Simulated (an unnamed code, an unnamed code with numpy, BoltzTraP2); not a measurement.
# Strain and the band edges of HfO2, part 2 of 2

Wanted: volume and shear deformation potentials of HfO2, with elastic constants from the same runs.

unnamed code; DFT PBEsol, scalar-relativistic, plane waves, PAW.

So far. Step 5 (Strained cell: uniform, -0.5 %): The pressure is 1.18 GPa.

**10. Strained cell: along z, +0.5 %**

A stretch along z gives the potentials and stresses for that axis.

The cell differs from the one that the last finished run ended in (b 5.160 → 5.186 Å, c 5.284 → 5.310 Å).

File input.yaml:

```yaml
crystal:
  lattice:
    - [5.118, 0.0, 0.0]
    - [0.0, 5.1857, 0.0]
    - [-0.858663, 0.0, 5.239936335]
  atoms:
    - { symbol: Hf, position: [0.2765306997, 0.0427986098, 0.2083128589] }
    - { symbol: Hf, position: [0.7234693003, 0.5427986098, 0.2916871411] }
    - { symbol: Hf, position: [0.7234693003, 0.9572013902, 0.7916871411] }
    - { symbol: Hf, position: [0.2765306997, 0.4572013902, 0.7083128589] }
    - { symbol: O, position: [0.4484881682, 0.7579465589, 0.4789457083] }
    - { symbol: O, position: [0.5515118318, 0.2579465589, 0.0210542917] }
    - { symbol: O, position: [0.5515118318, 0.2420534411, 0.5210542917] }
    - { symbol: O, position: [0.4484881682, 0.7420534411, 0.9789457083] }
    - { symbol: O, position: [0.0700213177, 0.3345281569, 0.3437405254] }
    - { symbol: O, position: [0.9299786823, 0.8345281569, 0.1562594746] }
    - { symbol: O, position: [0.9299786823, 0.6654718431, 0.6562594746] }
    - { symbol: O, position: [0.0700213177, 0.1654718431, 0.8437405254] }
kpoints:
  mp_grid: { grid: [4, 4, 4] }
hamiltonian:
  xc: pbesol
scf:
  occupations: { method: gaussian, width: 0.01 }
  n_extra_bands: 11
output:
  forces: true
  stress: true
  eigenvalues: true
  eigenstates: { kpoints: [[0.5, 0.0, 0.0], [0.0, 0.0, 0.0], [0.0, 0.0, 0.0]] }
  write_potential: true
  volumetric_format: npy
relax:
  adjacent_minimum: "off"
  f_tol: 0.002
  max_steps: 30
```

Launch:

```bash
$ dft run input.yaml --threads 4 --pin off --max-ram 16384MiB --backend cpu --events-out ev --progress --plain --runs-dir out
```

Wall time 43 s (4 threads of Arm Neoverse V2, shared host); peak memory 0.72 GiB.

From the run's Fermi level; bands 1 to 76 are filled. Levels at the listed points:

```csv
k1,k2,k3,band 74 (eV),band 75 (eV),band 76 (eV),band 77 (eV),band 78 (eV),band 79 (eV)
0.5,0,0,-2.567,-2.439,-2.083,1.991,3.025,3.111
0,0,0,-2.508,-2.186,-1.991,2.458,3.018,3.134
0,0,0,-2.508,-2.186,-1.991,2.458,3.018,3.134
```

**11. Strained cell: along z, -0.5 %**

The cell differs from the one that the last finished run ended in (c 5.310 → 5.258 Å).

Edit input.yaml of step 10 so:

```diff
@@ -4,3 +4,3 @@
     - [0.0, 5.1857, 0.0]
-    - [-0.858663, 0.0, 5.239936335]
+    - [-0.858663, 0.0, 5.187797665]
   atoms:
```

Run time: 41 s. Hardware: 4 threads; peak memory 0.73 GiB.

From the run's Fermi level; bands 1 to 76 are filled. Levels at the listed points:

```csv
k1,k2,k3,band 74 (eV),band 75 (eV),band 76 (eV),band 77 (eV),band 78 (eV),band 79 (eV)
0.5,0,0,-2.589,-2.418,-2.086,1.988,3.069,3.206
0,0,0,-2.491,-2.2,-1.988,2.427,3.042,3.16
0,0,0,-2.491,-2.2,-1.988,2.427,3.042,3.16
```

**12. Deformation potentials**

Levels of different cells share no zero. Differences between bands need none; single edges are taken against the potential at the nuclei and a deep semicore band.

This step: DFT PBEsol, scalar-relativistic, plane waves, PAW (unnamed code with numpy post-processing).

Numbers from this step:

```
modulus for uniform scaling (Voigt)     : 203.3 GPa
conduction volume potential             : 4.127 eV, from the deepest semicore band
valence volume potential                : 4.537 eV, from the deepest semicore band
longitudinal constants                  : 326.4, 406.7, 273.4 GPa, along x, y and z of the run's Cartesian frame, ions relaxed
effective acoustic potentials           : 4.46, 4.97 eV, electrons and holes, as the scattering model takes them: the volume part, with a shear part where a uniaxial potential or b and d were obtained; below cubic symmetry the r.m.s. over the strain directions that were run, each counted once
volume deformation potential of the gap : -0.41 eV, dE_gap/dlnV
```

Central differences at +-0.005; hydro per unit volume strain; mean over a degenerate set; potential at the nuclei: smooth potential under a Gaussian of 0.2 Å, mean over atoms; neither reference gives absolute potentials. Deformation, by row:

```csv
strain,band,point,kx (Å⁻¹),ky (Å⁻¹),kz (Å⁻¹),"dE/d(strain), from the electrostatic potential at the nuclei (eV)",the same from the deepest semicore band (eV),lowest branch less the mean (eV),highest branch less the mean (eV)
hydro,conduction,Y,-0.614,0,-0.101,1.8,4.127,-,-
hydro,conduction,Γ,0,0,0,1.798,4.125,-,-
hydro,valence,Γ,0,0,0,2.21,4.537,-,-
xx,conduction,Y,-0.614,0,-0.101,3.891,6.382,-,-
xx,conduction,Γ,0,0,0,4.275,6.765,-,-
xx,valence,Γ,0,0,0,4.851,7.342,-,-
yy,conduction,Y,-0.614,0,-0.101,0.108,2.77,-,-
yy,conduction,Γ,0,0,0,-3.297,-0.635,-,-
yy,valence,Γ,0,0,0,0.787,3.448,-,-
zz,conduction,Y,-0.614,0,-0.101,1.488,3.353,-,-
zz,conduction,Γ,0,0,0,4.353,6.218,-,-
zz,valence,Γ,0,0,0,0.994,2.86,-,-
```

One per cent more volume, by uniform scaling, moves the gap of 3.98 eV by -4 meV.

**13. Results**

| Item | Value |
| --- | --- |
| modulus for uniform scaling (Voigt) | 203.3 GPa |
| conduction volume potential | 4.127 eV, from the deepest semicore band |
| valence volume potential | 4.537 eV, from the deepest semicore band |
| longitudinal constants | 326.4, 406.7, 273.4 GPa, along x, y and z of the run's Cartesian frame, ions relaxed |
| effective acoustic potentials | 4.46, 4.97 eV, electrons and holes, as the scattering model takes them: the volume part, with a shear part where a uniaxial potential or b and d were obtained; below cubic symmetry the r.m.s. over the strain directions that were run, each counted once |
| volume deformation potential of the gap | -0.41 eV, dE_gap/dlnV |

The gap changes by -0.41 eV per unit of uniform volume strain; no pressure coefficient is given, since the simple scheme used here fails for monoclinic and triclinic cells, for very soft cells and where levels near the edge can cross. Uniform shrinking of the cell opens the gap. Differences between bands need no reference. Shifts of a single edge depend on the reference, and neither one used here is absolute. Spin–orbit coupling is left out, which can shift and split bands of the heavier elements. The cell is held at the given size, where this functional leaves a pressure of -1.9 GPa; gaps, masses and elastic constants belong to that cell. Heavy hole masses rest on level differences of a few meV, which the changing plane-wave count disturbs at this cutoff; they can be off by a quarter.

[Launcher and loader lines and one remark on files are left out of these logs.]

[Logs are printed without paths, hosts, clocks, repeated set-up lines and the standing remarks that a program may print on its own settings, such as how far it seeks lower states.]

[Hosts, paths, dates, database ids (printed as entryN), source tags and the programs' standing remarks are cut or masked in the printed files.]
